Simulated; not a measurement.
# V_Ta in LiTaO3 (R3c), charge −5, part 2 of 2

How does the lattice of LiTaO3 (R3c) respond to V_Ta at charge −5, and which states lie at the filling edge? The model is a cell of 80 host atoms with 1 Ta taken out.

Plane-wave PAW DFT, PBEsol; relaxation and single points of a defect supercell at fixed charge in a uniform background.

So far: Set-up; Geometry, PBEsol.

## (3) Single point

Level of this step: plane-wave PAW DFT, PBEsol; single point of a charged defect supercell on the structure relaxed with PBEsol.

The relaxed structure is kept and the sampling changed to a 2×2×2 shifted mesh. This run also reports how far each state near the gap is spread.

The sampling is now a 2×2×2 shifted mesh.

The input, qm5.point/input.yaml:

```yaml
crystal:
  checkpoint: "../qm5.relax.run"
  host: checkpoint
total_charge: -5
basis:
  ecutwfc: 420
  xc_grid: 2
hamiltonian:
  xc: pbesol
kpoints:
  mp_grid: { grid: [2, 2, 2], shift: [0.5, 0.5, 0.5] }
scf:
  occupations: { method: fermi_dirac, width: 0.01 }
  max_iter: 80
output:
  forces: true
  eigenvalues: true
  charged_corrections:
    epsilon: [5.06, 5.06, 5.17]
    static_epsilon: [42.66, 42.66, 37.55]
    defect_position: [0.499596, 0.499596, 0.499596]
  eigenstates: { localisation: true }
  populations: true
checkpoint:
  read: "../qm5.relax.run"
  write: "../qm5.point.run"
  compress: false
  write_wavefunctions: false
  write_every: 100000
```

Command:

```bash
> dft run input.yaml --threads 4 --pin off --max-ram 14131MiB --backend cpu --events-out ev --progress --plain --runs-dir out
```

Numbers of over 12 decimals in the logs are rounded to 6 here.

The log of the run:

```text
[...]
crystal.checkpoint: the structure is that of <dir>, a `relax` run, at its step 30: its result, under pbesol at a charge of -5 e; 79 atoms read, 0 with a starting moment; crystal.structure_sha256 for this input is
[...]
Crystal: 79 atoms, lattice volume = 840.170 Å³
Basis set: ecut = 420 eV, 16399 PW (Γ), exchange–correlation on 150×150×150 points (8 copies of the dense FFT grid, shifted against one another)
Bands: 347, of which v1, the nominal top of the filled ones, is band 268 counted from 1 (267 counted from 0)
Symmetry: 1 space group operations
[...]
k-points: 4 of 8 (time reversal used)
[...]
Stability of the state it starts from, as read at its close in the unpolarized treatment: not read negative (Ritz values of 1 − χ₀K, real part plus size of imaginary part, from 1.1 to 1.4, by its mixing steps under no symmetry)
[...]
iter 1 solved again at ethr=7.37e-7 eV; its pass at ethr=3.10e-3 eV (dr2=3.95e-3 eV) is discarded
[...]
SCF iter   7: F=-177309.081050 eV  HF=-177309.081050 eV  |F-HF|=1.79e-8  |Δ(HF+E_count)|=   9.26e-8  Δρ=2.01e-6  dr2=3.39e-8  ethr=1.87e-11  ⟨swp⟩=5.8  Hψ=4098  notcnv=0
SCF 1 converged in 7 iterations: F = -177309.081050 eV  dr2 = 3.39e-8
[...]
SCF converged after 7 iterations
Free energy (F): -177309.081050 eV
[...]
Internal energy: -177309.081050 eV  (E = F + TS)
E sigma→0 (E₀):  -177309.081050 eV
Fermi energy:    9.125623 eV
[...]
--- Forces (eV/Å), atoms counted from 1 ---
  atom   1  Li     0.00010144    -0.00021529     0.00745009
  atom   2  Li     0.00011112     0.00021303     0.00553581
  [... 11 atoms left out ...]
  atom  14  O      0.00847139     0.00603471     0.00844120
  [... 14 atoms left out ...]
  atom  29  O      0.00025773    -0.00936619     0.00753587
  atom  30  Li     0.00175133     0.00480553     0.00185488
  [... 5 atoms left out ...]
  atom  36  O      0.01259924     0.00891091     0.00927823
  [... 11 atoms left out ...]
  atom  48  O     -0.00928175     0.00396389     0.00853795
  [... 1 atom left out ...]
  atom  50  Li    -0.00515087    -0.00052613     0.00302072
  [... 4 atoms left out ...]
  atom  55  O     -0.01524135     0.00638507     0.00831585
  [... 4 atoms left out ...]
  atom  60  Li     0.00302573    -0.00453948     0.00257864
  [... 6 atoms left out ...]
  atom  67  O      0.00249150    -0.01650525     0.00859327
  [... 2 atoms left out ...]
  atom  70  Li     0.00000463     0.00054530    -0.00011070
  [... 9 atoms left out ...]
  max |Σ_I F_I| component: 1.89e-5 eV/Å
[...]
F Makov-Payne    = n/a  (the rows are of the electrons' constant alone; dft place-levels tells what screens the charge)
[...]
--- Band table (eV) ---
[...]
[... further k-points left out ...]
--- Löwdin populations: 79 sites ---
  site symbol       q [e]
     0     Li      2.2941
     1     Li      2.2798
  [... 11 atoms left out ...]
    13      O      6.8179
  [... 14 atoms left out ...]
    28      O      6.8178
    29     Li      2.2654
  [... 5 atoms left out ...]
    35      O      6.8906
  [... 11 atoms left out ...]
    47      O      6.8178
  [... 1 atom left out ...]
    49     Li      2.2654
  [... 4 atoms left out ...]
    54      O      6.8906
  [... 4 atoms left out ...]
    59     Li      2.2654
  [... 6 atoms left out ...]
    66      O      6.8906
  [... 2 atoms left out ...]
    69     Li      2.2680
  [... 9 atoms left out ...]
  spilling = 0.005729 (of n_electrons = 536.000000)
```

Wall time 71 s (4 threads of Arm Neoverse V2, shared host); peak memory 5.1 GiB; 4.7 min of CPU time.

Reading the cycles: dr2 is the Hartree energy of the density residual (eV), the measure of convergence; HF is the Harris–Foulkes estimate of the energy, which meets the free energy F at convergence.

Under PBEsol at a 2×2×2 shifted mesh the largest force component on this structure is 0.13 eV/Å, so it isn't at rest in these settings.

States next to the filling edge at the first k-point, on the run's own zero (eigenstates.tsv). The participation number counts the atoms that a state is spread over, of 79; bands count from 0.

```csv
spin,band,energy (eV),occupation,participation,largest share on,share
both,262,7.116,2.00,25.3,O67,0.09
both,263,7.147,2.00,30.7,O29,0.06
both,264,7.176,2.00,28.9,O14,0.08
both,265,7.195,2.00,31.2,O67,0.07
both,266,7.268,2.00,19.8,O59,0.10
both,267,7.270,2.00,16.1,O64,0.12
both,268,10.964,0.00,26.1,Ta73,0.08
both,269,10.968,0.00,24.5,Ta73,0.10
both,270,11.105,0.00,22.4,Ta73,0.12
both,271,11.375,0.00,31.0,Ta62,0.06
both,272,11.387,0.00,30.6,Ta32,0.06
```

Under PBEsol at the first k-point of a 2×2×2 shifted mesh, the highest filled state is spread over 16 of 79 atoms, and the lowest empty one, 3.69 eV above it, is spread over 26 of 79 atoms.

Valence electrons by atom (Löwdin), nearest atoms first, with the excess over far atoms of the same element, which can also hold differences between inequivalent host sites (the log counts sites from 0):

```csv
atom,distance from the centre (Å),electrons,excess
Li60,1.89,2.265,-0.032
Li30,1.89,2.265,-0.032
Li50,1.90,2.265,-0.032
Li70,2.02,2.268,-0.029
O67,2.11,6.891,0.121
O36,2.11,6.891,0.121
O55,2.11,6.891,0.121
O29,2.15,6.818,0.049
```

## (4) Outcome

| Quantity | Value |
| --- | --- |
| charge | −5 |
| total moment | none, the run has no spin polarisation |
| energy gained in the first finished relaxation of this state as set up | 9.59 eV, from the randomly displaced start |
| largest displacement from the ideal sites | 1.88 Å |
| atoms nearest to the centre | Li 1.89, Li 1.89, Li 1.90, Li 2.02, O 2.11, O 2.11, O 2.11, O 2.15, O 2.15, O 2.15 Å |
| highest filled state at the first k-point | spread over 16 of 79 atoms |
| lowest empty state at the first k-point | 3.69 eV above it, spread over 26 of 79 atoms |

In words: At charge −5 the cell relaxes by 9.59 eV from its start (a figure that depends in part on that start) in its first finished relaxation; after the last one (PBEsol) atoms stand up to 1.88 Å from the ideal sites; at the first k-point the highest filled state is spread over 16 of 79 atoms and the lowest empty one lies 3.69 eV above it. The energy fell by 9.593 eV from the randomly displaced start; against the sites as typed, Li70 ends farthest off, by 1.88 Å, once the mean shift is taken out. What this leaves open: PBEsol makes the gap too small and tends to spread out bound carriers; spin–orbit coupling, which can matter with heavy atoms, is left out; force components of up to 0.13 eV/Å remain in a run at the final settings.

[Logs are printed without paths, hosts, clocks, repeated set-up lines and the standing remarks that a program may print on its own settings, such as how far it seeks lower states.]

[Hosts, paths, dates, database ids (printed as entryN), source tags and the programs' standing remarks are cut or masked in the printed files.]

[A defect's name tells the site on which it was built; relaxed atoms can leave that site.]

[For some hosts the program warned that the k-mesh of the response run may be too coarse for force constants and the static dielectric constant; such warnings are not shown here.]
